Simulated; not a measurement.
**Al2O3: band edges, effective masses and transport**

Aim: where do the bands of Al2O3 have their extrema, how heavy are electrons and holes, and what Seebeck coefficient follows?

Method: DFT PBEsol, scalar-relativistic, plane waves, PAW; PAW set soft_1.

**1. The structure**

It takes space group C2/c (No. 15, monoclinic). The conventional cell has a = 8.867 Å, b = 5.740 Å, c = 5.146 Å, α = 90.00°, β = 115.17°, γ = 90.00°. Nearest to Al lie 5 O at 1.78 to 2.02 Å. Nearest to O lie 3 Al at 1.78 to 1.89 Å. Nearest to O lie 4 Al at 1.88 to 2.02 Å. Farther neighbours and most contacts between anions are not listed.

**2. A first look on a coarse mesh**

A coarse mesh with broad smearing shows cheaply whether there is a gap and how far the cell is from rest. The later settings follow from it.

input.yaml

```yaml
crystal:
  lattice:
    - [4.4334771845, -2.8698963189, 0.0]
    - [4.4334771845, 2.8698963189, 0.0]
    - [-2.1885524425, 0.0, 4.657856567]
  atoms:
    - { symbol: Al, position: [0.072749, 0.257976, 0.581043] }
    - { symbol: Al, position: [0.927251, 0.742024, 0.418957] }
    - { symbol: Al, position: [0.257976, 0.072749, 0.081043] }
    - { symbol: Al, position: [0.742024, 0.927251, 0.918957] }
    - { symbol: O, position: [0.180622, 0.392686, 0.354953] }
    - { symbol: O, position: [0.042642, 0.957358, 0.25] }
    - { symbol: O, position: [0.607314, 0.819378, 0.145047] }
    - { symbol: O, position: [0.819378, 0.607314, 0.645047] }
    - { symbol: O, position: [0.957358, 0.042642, 0.75] }
    - { symbol: O, position: [0.392686, 0.180622, 0.854953] }
kpoints:
  mp_grid: { grid: [4, 4, 4] }
hamiltonian:
  xc: pbesol
  pseudopotentials: { kind: paw, paw: { folder: soft_1 }, xc_functional: pbe }
scf:
  occupations: { method: gaussian, width: 0.1 }
output:
  forces: true
  stress: true
  eigenvalues: true
basis:
  ecutwfc: 600.0
```

Started as:

```
dft run input.yaml --threads 4 --pin off --max-ram 16384MiB --backend cpu --events-out ev --progress --plain --runs-dir out
```

Numbers of over 12 decimals in the logs are rounded to 6 here.

The log of the run:

```text
Engine: dft, aarch64-unknown-linux-gnu
Pseudopotentials: kind: paw
Pseudopotential: Al, paw, valence charge 3, recommended cutoff 420 eV (normal), soft_1/Al.paw
Pseudopotential: O, paw, valence charge 6, recommended cutoff 420 eV (normal), soft_1/O.paw
Functional definition: PBEsol
  exchange = pbesol_x
  correlation = pbesol_c
Crystal: 10 atoms, lattice volume = 118.530 Å³
Basis set: ecut = 600 eV, 3975 PW (Γ), exchange–correlation on 90×90×90 points (8 copies of the dense FFT grid, shifted against one another)
Bands: 34, of which v1, the nominal top of the filled ones, is band 24 counted from 1 (23 counted from 0)
Symmetry: 4 space group operations
Space group: C2/c (ITA 15), of the structure as read, at distance tolerance 4.9e-5 Å
k-points: 24 of 64
Non-local potential: Al, projectors of the file, l = 0: 2, l = 1: 2, l = 2: 1
Non-local potential: O, projectors of the file, l = 0: 2, l = 1: 2, l = 2: 1
PAW form: soft (Blöchl's): semilocal exchange-correlation on the pseudo side does not see the compensation charge
PAW frozen core: Al, regenerated for the run's functional, and the local potential with it (the file was generated under x = pbe(κ = 0.804, μ = 0.219515), c = pbe(β = 0.066725))
PAW frozen core: O, regenerated for the run's functional, and the local potential with it (the file was generated under x = pbe(κ = 0.804, μ = 0.219515), c = pbe(β = 0.066725))
PAW one-centre angular grid: Al, 110 points (default); XC on 64 Gauss nodes
PAW one-centre angular grid: O, 110 points (default); XC on 64 Gauss nodes
Initial density: superposition of atomic densities (chi_scale 0.1, normalization cell, long waves kept (reshape's long-wave potential 0.01 eV rms))
Initial wavefunctions: pseudopotential atomic-orbital guess
Functional: x = pbesol(κ = 0.804, μ = 0.123457), c = pbesol(β = 0.046)
SCF iter   1: F=—  HF=-5481.853385 eV  |F-HF|=—  |Δ(HF+E_count)|=         —  Δρ=1.11e-1  dr2=1.55e1  ethr=3.10e-3  ⟨swp⟩=6.8  Hψ=4025  notcnv=0  defer=5
preconditioner: auto → Resta (q_TF=auto, 2.347 Å⁻¹)  ε∞=3.0  [insulator: Δε(μ)=5.991 eV  Ē_g=16.916 eV  σ=0.100 eV  W_gap=1.00  n_scr=20 (ndim 8)  ℏωp=23.6 eV  f_vac=0.008  D(μ)=0.00/eV (n_scr^D=0)  ε∞_Penn≈3.0]
SCF iter   2: F=—  HF=-5477.669909 eV  |F-HF|=—  |Δ(HF+E_count)|=    4.18e0  Δρ=4.27e-2  dr2=1.11e0  ethr=3.10e-3  ⟨swp⟩=3.3  Hψ=1924  notcnv=0  defer=111
SCF iter   3: F=—  HF=-5477.431773 eV  |F-HF|=—  |Δ(HF+E_count)|=   2.38e-1  Δρ=2.03e-2  dr2=3.76e-1  ethr=2.31e-3  ⟨swp⟩=2.0  Hψ=904  notcnv=0  defer=111
SCF iter   4: F=—  HF=-5477.376728 eV  |F-HF|=—  |Δ(HF+E_count)|=   5.50e-2  Δρ=1.89e-3  dr2=4.01e-3  ethr=7.84e-4  ⟨swp⟩=3.0  Hψ=1332  notcnv=0  defer=111
SCF iter   5: F=—  HF=-5477.382821 eV  |F-HF|=—  |Δ(HF+E_count)|=   6.09e-3  Δρ=1.43e-3  dr2=1.84e-3  ethr=8.35e-6  ⟨swp⟩=2.0  Hψ=1313  notcnv=0  defer=63
automatic band count: iteration 5 solves 32 bands in place of 34: the levels show a gap, and the empty bands left out lie too high to hold charge; the band table lists the bands solved (type scf.n_extra_bands for more)
SCF iter   6: F=—  HF=-5477.382749 eV  |F-HF|=—  |Δ(HF+E_count)|=   7.26e-5  Δρ=3.46e-4  dr2=1.47e-4  ethr=3.83e-6  ⟨swp⟩=2.0  Hψ=1236  notcnv=0  defer=63
SCF iter   7: F=—  HF=-5477.382861 eV  |F-HF|=—  |Δ(HF+E_count)|=   1.12e-4  Δρ=7.59e-5  dr2=7.92e-6  ethr=3.06e-7  ⟨swp⟩=2.0  Hψ=1169  notcnv=0  defer=63
SCF iter   8: F=—  HF=-5477.382804 eV  |F-HF|=—  |Δ(HF+E_count)|=   5.71e-5  Δρ=1.47e-5  dr2=3.52e-7  ethr=1.65e-8  ⟨swp⟩=2.0  Hψ=1184  notcnv=0  defer=63
SCF iter   9: F=-5477.382804 eV  HF=-5477.382804 eV  |F-HF|=2.43e-8  |Δ(HF+E_count)|=   4.81e-7  Δρ=3.38e-6  dr2=2.04e-8  ethr=2.08e-10  ⟨swp⟩=13.4  Hψ=4310  notcnv=0
SCF 1 converged in 9 iterations: F = -5477.382804 eV  dr2 = 2.04e-8
  greatest PAW one-centre occupation: 0.857 electrons in one spin orbital (limit 2), on the O atom at site 9 (counted from 0), in its partial waves of l = 0
SCF converged after 9 iterations
Free energy (F): -5477.382804 eV
Harris-Foulkes:  -5477.382804 eV  (|F-HF|=2.43e-8)
Internal energy: -5477.382804 eV  (E = F + TS)
E sigma→0 (E₀):  -5477.382804 eV
Fermi energy:    5.702484 eV
--- Per-component energies (eV) ---
  E_band       = -130.091337
  E_kinetic    = 1125.301498
  E_local      = -2747.127375  (includes V_loc(G=0)·N_el)
  E_nonlocal   = 354.786379
  E_hartree    = 1042.333994
  E_xc         = -580.164851
  E_vxc        = -669.998425  (∫ρ·V_xc dr)
  E_paw        = -2772.118247  (= ΣΔE_a)
  E_vpaw       = -277.723762  (= ΣTr[D̂ρ^β])
  E_aug_tail   = 0.001188  (compensation charges beyond the density's cutoff)
  E_ewald      = -1900.683675
  E_core_change = 0.288284  (= ΣΔE_core)
  E_smearing   = -0.000000  (= −TS)
  E_closure    = -0.000000  (closes the sum)
  Σ components = -5477.382804   (vs F -5477.382804, Δ=0.00e0)
--- Forces (eV/Å), atoms counted from 1 ---
  atom   1  Al    -0.00200624    -0.04995047    -0.03413999
  atom   2  Al     0.00200624     0.04995047     0.03413999
  atom   3  Al    -0.00200624     0.04995047    -0.03413999
  atom   4  Al     0.00200624    -0.04995047     0.03413999
  atom   5  O     -0.10070627     0.06423552    -0.02560975
  atom   6  O      0.00000000     0.06671253     0.00000000
  atom   7  O      0.10070627     0.06423552     0.02560975
  atom   8  O      0.10070627    -0.06423552     0.02560975
  atom   9  O      0.00000000    -0.06671253     0.00000000
  atom  10  O     -0.10070627    -0.06423552    -0.02560975
  max |Σ_I F_I| component: 3.47e-18 eV/Å
--- Stress (GPa, compression-positive) ---
       -2.914423       0.000000       0.596838
        0.000000      -2.368716       0.000000
        0.596818       0.000000      -2.541577
  P = ⅓ Tr σ = -2.6082 GPa (-26.082 kbar)
--- Band table (eV; the first three rows and the last of 24) ---
  k-point 0: bands = [... 20 lower, 2.8348, 2.8549, 3.3683, 3.4598, 7.9452, 11.7256, 12.5903, 12.7234, ... 4 higher]
  k-point 1: bands = [... 20 lower, 2.7883, 2.8652, 3.2732, 3.3307, 8.8249, 11.6958, 11.9336, 12.1906, ... 4 higher]
  k-point 2: bands = [... 20 lower, 2.9741, 2.9741, 3.0846, 3.0846, 10.4448, 10.4448, 11.6373, 11.6373, ... 4 higher]
  k-point 23: bands = [... 20 lower, 2.6869, 2.6869, 2.8492, 2.8492, 11.0485, 11.0485, 12.3715, 12.3715, ... 4 higher]
```

It took 5.8 s on 4 threads of Arm Neoverse V1, shared host; peak memory 0.61 GiB; 11 s of CPU time.

In the SCF lines HF is the Harris–Foulkes energy and dr2 the Hartree energy of the density residual, in eV; the loop may stop once dr2 is under the threshold and the program's other checks hold. Hψ counts applications of the Hamiltonian.

A gap read on the k-mesh alone can miss the band edges.

This step gave:

| Quantity | Value |
| --- | --- |
| free energy | -5477.3828 eV |
| pressure | -2.608 GPa |
| energy per atom | -547.7383 eV |
| volume per atom | 11.85 Å³/atom |
| VBM k | 0, 0, 0 |
| CBM k | 0, 0, 0 |
| gap on the ground-state mesh | 4.485 eV |
| direct gap on the ground-state mesh | 4.485 eV |

Force by atom:

```tsv
atom	x (eV/Å)	y (eV/Å)	z (eV/Å)	size
Al1	-0.002	-0.050	-0.034	0.061
Al2	0.002	0.050	0.034	0.061
Al3	-0.002	0.050	-0.034	0.061
Al4	0.002	-0.050	0.034	0.061
O5	-0.101	0.064	-0.026	0.122
O6	0.000	0.067	0.000	0.067
O7	0.101	0.064	0.026	0.122
O8	0.101	-0.064	0.026	0.122
O9	0.000	-0.067	0.000	0.067
O10	-0.101	-0.064	-0.026	0.122
```

The cell starts stretched (-2.6 GPa), and the mesh shows a gap of 4.49 eV.

(Continued in part 2 of 3.)

[Launcher and loader lines and one remark on files are left out of these logs.]

[Logs are printed without paths, hosts, clocks, repeated set-up lines and the standing remarks that a program may print on its own settings, such as how far it seeks lower states.]

[Hosts, paths, dates, database ids (printed as entryN), source tags and the programs' standing remarks are cut or masked in the printed files.]
